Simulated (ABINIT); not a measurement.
# CdSe (Cadmoselite): G0W0 with and without spin-orbit coupling, part 2 of 2

Aim: spinor G0W0 for CdSe (Cadmoselite) beside the scalar-relativistic result.

ABINIT 10.8.3; PBE and many-body steps on it, plane waves. Known limits of the many-body steps: not at the basis limit; mesh may overstate the screening; screening head approximate; no spin-orbit coupling in some runs; coarse k mesh.

So far. Step 4 (Scalar-relativistic): The gap on the mesh goes from 0.68 eV to 1.22 eV, a correction of +0.55 eV. Step 5 (Empty states on the mesh, 3×3×2 mesh, 194 bands): On this mesh the gap is 0.562 eV.

The database entry behind the starting cell differs from later determinations by our own check (inner coordinate of an old entry), so it need not match the best structure at ambient conditions.

## Step 7: With spin-orbit coupling

This step: G0W0 on PBE with spin-orbit coupling, plane waves, norm-conserving pseudopotentials.

File run.abi:

```
acell 3*1.0 Angstrom
rprim 
  4.300000000016 -0.000000000004 0.000000000000
  -2.150000000005 3.723909236288 0.000000000000
  0.000000000000 0.000000000000 7.020000000000
ntypat 2
znucl 48 34
natom 4
typat 1 1 2 2
xred 
  0.333333333333 0.666666666667 0.000000000000
  0.666666666667 0.333333333333 0.500000000000
  0.333333333333 0.666666666667 0.385000000000
  0.666666666667 0.333333333333 0.885000000000
pp_dirpath "pseudos"
pseudos "Cd.upf, Se.upf"
ecut 48
nspinor 2
ngkpt 3 3 2
nshiftk 1
shiftk 0 0 0
kptopt 1
chksymbreak 0
istwfk *1
occopt 1
irdwfk 1
optdriver 4
nband 178
gwcalctyp 0
ecutsigx 48
symsigma 0
nkptgw 1
kptgw 
  0.0000000000 0.0000000000 0.0000000000
bdgw 
  85 92
ecuteps 3
irdscr 1
ppmodel 1
indata_prefix "in"
outdata_prefix "out"
tmpdata_prefix "tmp"
```

Run with:

```
$ OMP_NUM_THREADS=1 mpirun -n 4 abinit run.abi > log
```

Numbers of over 12 decimals in the logs are rounded to 6 here.

The program printed:

```text
.Version 10.8.3 of ABINIT. v10.8.2 released Aug 2026.

 Symmetries : space group P6_3 m c (#186); Bravais hP (primitive hexag.)
[... echo of the input left out ...]
== DATASET  1 ==================================================================
-   mpi_nproc: 4, omp_nthreads: 1 (-1 if OMP is not activated)

--- !DatasetInfo
iteration_state: {dtset: 1, }
dimensions: {natom: 4, nkpt: 6, mband: 178, nsppol: 1, nspinor: 2, nspden: 1, mpw: 12066, }
cutoff_energies: {ecut:  48.0, pawecutdg:  -1.0, }
electrons: {nelect:   8.80000000E+01, charge:   0.00000000E+00, occopt:   1.00000000E+00, tsmear:   1.00000000E-02, }

 SIGMA: Calculation of the GW corrections

 Based on a program developped by R.W. Godby, V. Olevano, G. Onida, and L. Reining.
 Incorporated in ABINIT by V. Olevano, G.-M. Rignanese, and M. Torrent.
.Using double precision arithmetic ; gwpc =  8

[... cell and pseudopotentials left out ...]
--------------------------------------------------------------------------------

 ==== K-mesh for the wavefunctions ====
 Number of points in the irreducible wedge :     6
[... list of points left out ...]
 Together with 12 symmetry operations and time-reversal symmetry
 yields    18 points in the full Brillouin Zone.

 ==== Q-mesh for screening function ====
 Number of points in the irreducible wedge :     6
[... list of points left out ...]
 Together with 12 symmetry operations and time-reversal symmetry
 yields    18 points in the full Brillouin Zone.

 vcoul_init : cutoff-mode = AUXILIARY_FUNCTION
 q-points for optical limit:   1
     1)      0.000010    0.000020    0.000030
 setmesh: FFT mesh size selected  =    45x   45x   90
          total number of points  =       182250

 Number of electrons calculated from density =   88.0000; Expected =   88.0000
[...]
number of symmetry operations                      12
 number of k-points in BZ                           18
 number of q-points in BZ                           18
 number of frequencies for dSigma/dE                 9
 frequency step for dSigma/dE [eV]                0.25
 number of omega for Sigma on real axis              0
 max omega for Sigma on real axis  [eV]           0.00
 zcut for avoiding poles [eV]                     0.10

 EPSILON^-1 parameters (SCR file):
 dimension of the eps^-1 matrix on file            197
 dimension of the eps^-1 matrix used               197
 number of plane-waves for wavefunctions         12065
 number of bands                                   178
 number of q-points in IBZ                           6
 number of frequencies                               2
 number of real frequencies                          1
 number of imag frequencies                          1

 matrix elements of self-energy operator (all in [eV])

 Perturbative Calculation

--- !SelfEnergy_ee
iteration_state: {dtset: 1, }
kpoint     : [   0.000,    0.000,    0.000, ]
spin       : 1
KS_gap     :    0.562
QP_gap     :    1.091
Delta_QP_KS:    0.529
data: !SigmaeeData |
     Band     E0 <VxcDFT>   SigX SigC(E0)      Z dSigC/dE  Sig(E)    E-E0       E
       85   5.025 -15.609 -17.863   2.529   0.799  -0.251 -15.389   0.220   5.244
       86   5.025 -15.609 -17.863   2.529   0.799  -0.251 -15.389   0.220   5.244
       87   5.032 -15.918 -18.355   2.674   0.799  -0.252 -15.729   0.189   5.221
[...]
91   7.003 -11.506  -7.259  -3.192   0.819  -0.221 -10.641   0.865   7.868
       92   7.003 -11.506  -7.259  -3.192   0.819  -0.221 -10.642   0.865   7.867

== END DATASET(S) ==============================================================
================================================================================

 -outvars: echo values of variables after computation  --------
           etotal      0.0000000000E+00
            nband         178
             nkpt           6
          spgroup         186
 [... the other variables as echoed above ...]

 Calculation completed.
```

The job ended after 51 s (4 MPI ranks of Intel Xeon 6975P-C (Granite Rapids), shared host; peak memory 5.2 GiB).

This step gave:

```
G0W0 gap on the points computed              : 1.068 eV
starting gap on the mesh                     : 0.5625 eV
k of the valence top                         : 0, 0, 0
k of the conduction bottom                   : 0, 0, 0
Z at the valence top                         : 0.799
Z at the conduction bottom                   : 0.819
least direct G0W0 gap on the computed points : 1.068 eV
```

Against G0W0 in ABINIT (3×3×2 mesh, 89 bands, screening to 81.6 eV, Godby-Needs plasmon pole), the gap moves by −0.155 eV.

## Step 8: Side by side

Times are wall times on 4 MPI ranks of Intel Xeon 6975P-C (Granite Rapids), shared host, good to a factor of about two. A run's time includes the screening step that it read.

| run | mesh | bands | screening cutoff (eV) | DFT gap (eV) | gap on the mesh (eV) | direct (eV) | ε∞ used | time |
| --- | --- | --- | --- | --- | --- | --- | --- | --- |
| scalar-relativistic | 3×3×2 | 89 | 81.6 | 0.677 | 1.223 | 1.223 | 58.25 | 23 s |
| with spin-orbit coupling | 3×3×2 | 178 | 81.6 | 0.562 | 1.068 | 1.068 | 73.73 | 3.5 min |

## Step 9: Results

- scalar-relativistic: 1.223 eV
- with spin-orbit coupling: 1.068 eV
- known limits: not at the basis limit; mesh may overstate the screening; screening head approximate; no spin-orbit coupling in some runs; coarse k mesh

In words: With spin-orbit coupling: −0.155 eV against scalar-relativistic, −0.115 eV of it in the start. Bands and cutoff are finite, so the gap is not at the basis limit. The miss can reach some tenths of an eV and take either sign; the mesh is an error of its own. In the G0W0 runs levels were corrected at 1 k point alone, so a gap called «on the mesh» is the least over those, and an edge elsewhere would be missed. The 3×3×2 mesh is coarse for this cell, which bears on the long-range parts of exchange and screening. The RPA ε∞ on this mesh reaches over 25; with a narrow direct gap a coarse mesh can overstate it, and the correction is then too small. The long-wavelength limit of the screening leaves out the non-local commutator, which shifts ε∞.

[Paths, hosts, dates, memory and timing lines, banners, echoed tables and standing remarks are left out of the program output.]

[Logs are printed without paths, hosts, clocks, repeated set-up lines and the standing remarks that a program may print on its own settings, such as how far it seeks lower states.]

[Runs of the session that timed out or met a known fault of the program may be left out.]

[Hosts, paths, dates, database ids (printed as entryN), source tags and the programs' standing remarks are cut or masked in the printed files.]

[G0W0 gaps are taken among the corrected bands and points alone; a level outside them can change the order at an edge.]

[Where the unnamed code stands beside ABINIT at settings called matched, ABINIT's density can come from a denser mesh and the files from another edition; pairs whose starting gaps differed by over 0.03 eV were left out, so agreement reads better than it is.]
